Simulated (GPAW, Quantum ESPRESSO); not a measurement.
Consider MnH2O2 (Pyrochroite, P-3m1).

```
Mn O H
1.0
     3.25000    0.00000    0.00000
    -1.62500    2.81458    0.00000
     0.00000    0.00000    4.48000
Mn O H
1 2 2
Direct
  0.00000 0.00000 0.00000
  0.66667 0.33333 0.77400
  0.33333 0.66667 0.22600
  0.66667 0.33333 0.55400
  0.33333 0.66667 0.44600
```

Absorber: atom 2, with 1 H at 0.99 Å and 3 Mn at 2.13 Å (distorted tetrahedral, site symmetry 3m). Method: GPAW, LDA, excited-electron core hole (neutral cell), 15-atom cell with 5.5 Å between holes, 5×5×5 k points, dipole transitions, Gaussian full width 0.9 eV up to 4 eV, rising linearly to 3.5 eV at 25 eV.

Question: Where do the maxima of the O K edge fall?

Main maxima up to 24 eV above the zero (height): 0.7 eV (1.21), 2.5 eV (2.29), 4.7 eV (1.92), 7.2 eV (1.25) and 20.8 eV (0.97). A K edge sees empty p states; the first features are O p mixed into the empty d states of the Mn neighbours, and the broad ones above probably into the cations' higher empty bands. The total-energy difference is 527.66 eV. The functional leaves an error in such absolute values: in the free atom LDA prices this hole 4.1 eV below PBE (computed apart), and PBE is itself good to a few eV.

The O K spectrum (energy from the lowest empty level; intensity scaled to a mean of 1 over the first 20 eV; polarised curves are means over the symmetry-equivalent atoms):

```tsv
E (eV)	isotropic	ε ⊥ c	ε ∥ c
-2.0	0.00	0.00	0.00
-1.5	0.00	0.00	0.00
-1.0	0.00	0.00	0.01
-0.5	0.09	0.04	0.18
0.0	0.55	0.31	1.02
0.5	1.15	0.76	1.92
1.0	1.14	0.69	2.02
1.5	1.09	0.60	2.06
2.0	1.74	1.37	2.47
2.5	2.29	1.66	3.54
3.0	1.93	1.13	3.53
3.5	1.40	0.88	2.46
4.0	1.47	1.11	2.18
4.5	1.87	1.51	2.59
5.0	1.83	1.59	2.29
5.5	1.41	1.33	1.56
6.0	1.10	1.07	1.16
6.5	1.11	1.04	1.25
7.0	1.23	1.09	1.51
7.5	1.21	1.05	1.54
8.0	1.05	0.92	1.32
8.5	0.91	0.79	1.16
9.0	0.88	0.71	1.23
9.5	0.90	0.69	1.31
10.0	0.86	0.69	1.21
10.5	0.78	0.70	0.95
11.0	0.72	0.75	0.67
11.5	0.70	0.82	0.47
12.0	0.69	0.87	0.34
12.5	0.67	0.87	0.27
13.0	0.64	0.83	0.25
13.5	0.59	0.75	0.26
14.0	0.53	0.64	0.31
14.5	0.47	0.51	0.40
15.0	0.45	0.42	0.51
15.5	0.47	0.39	0.64
16.0	0.53	0.40	0.78
16.5	0.59	0.43	0.91
17.0	0.66	0.46	1.05
17.5	0.72	0.48	1.19
18.0	0.77	0.50	1.33
18.5	0.82	0.51	1.44
19.0	0.87	0.55	1.50
19.5	0.91	0.62	1.50
20.0	0.94	0.70	1.44
20.5	0.96	0.78	1.32
21.0	0.96	0.87	1.16
21.5	0.95	0.93	0.99
22.0	0.93	0.98	0.82
22.5	0.89	1.01	0.66
23.0	0.86	1.02	0.52
23.5	0.82	1.02	0.42
24.0	0.79	1.01	0.34
24.5	0.76	0.99	0.31
25.0	0.74	0.96	0.30
25.5	0.73	0.94	0.32
26.0	0.73	0.92	0.36
26.5	0.73	0.89	0.41
27.0	0.73	0.86	0.47
27.5	0.72	0.82	0.52
28.0	0.70	0.77	0.55
28.5	0.67	0.72	0.58
29.0	0.64	0.67	0.58
29.5	0.61	0.63	0.58
30.0	0.59	0.60	0.57
30.5	0.59	0.59	0.58
31.0	0.60	0.60	0.61
31.5	0.63	0.62	0.65
32.0	0.66	0.64	0.72
```

The hole lies in one spin channel, while the script sums the empty states of both and takes the lower zero; where the two channels are split, this blurs and shifts the curve. The unit cell's mesh shows no gap over 0.35 eV. That is right for a metallic compound; for a small-gap or correlated insulator it would be the fault of the functional or of the assumed magnetic order, and the hole would be screened too well. The spins start ferromagnetically in a simple order, which needn't be the measured one; gap and edge can depend on it. The holes are only 5.5 Å apart, so the shape is probably not converged with cell size; no larger cell was run here. The mesh is coarse (0.27 Å⁻¹ between points), so small maxima may be mesh ripples. Lifetime broadening is put in by hand, and intensities beyond about 20 eV depend on it and on the partial waves. The structure is a published determination, not relaxed.

Wall times of the underlying runs (GPAW, LDA, spin-polarised, MnH2O2, cutoff 500 eV), all on 4 MPI ranks of Arm Neoverse V1, shared host:

| run | atoms | k-mesh | spectrum's k-mesh | empty bands | core hole | wall time |
| --- | --- | --- | --- | --- | --- | --- |
| SCF | 5 | 9×9×6 | – | – | – | 29 s |
| core-level spectrum | 15 | 4×4×4 | 5×5×5 | 91 | XCH | 8.4 min |

[Banner, clock and machine lines of the logs are left out without a mark of their own.]

[Logs are printed without paths, hosts, clocks, repeated set-up lines and the standing remarks that a program may print on its own settings, such as how far it seeks lower states.]

[Hosts, paths, dates, database ids (printed as entryN), source tags and the programs' standing remarks are cut or masked in the printed files.]

[Lists of maxima count a maximum above −3 eV only where it reaches 4 % of the highest in the window and stands out from its surroundings by 2 % of it (1.5 % where it reaches 55 %); shoulders and weaker maxima are passed over, and of the rest the first, up to two pre-edge ones and the few strongest are named.]

[This study's Quantum ESPRESSO runs used version 7.5.]
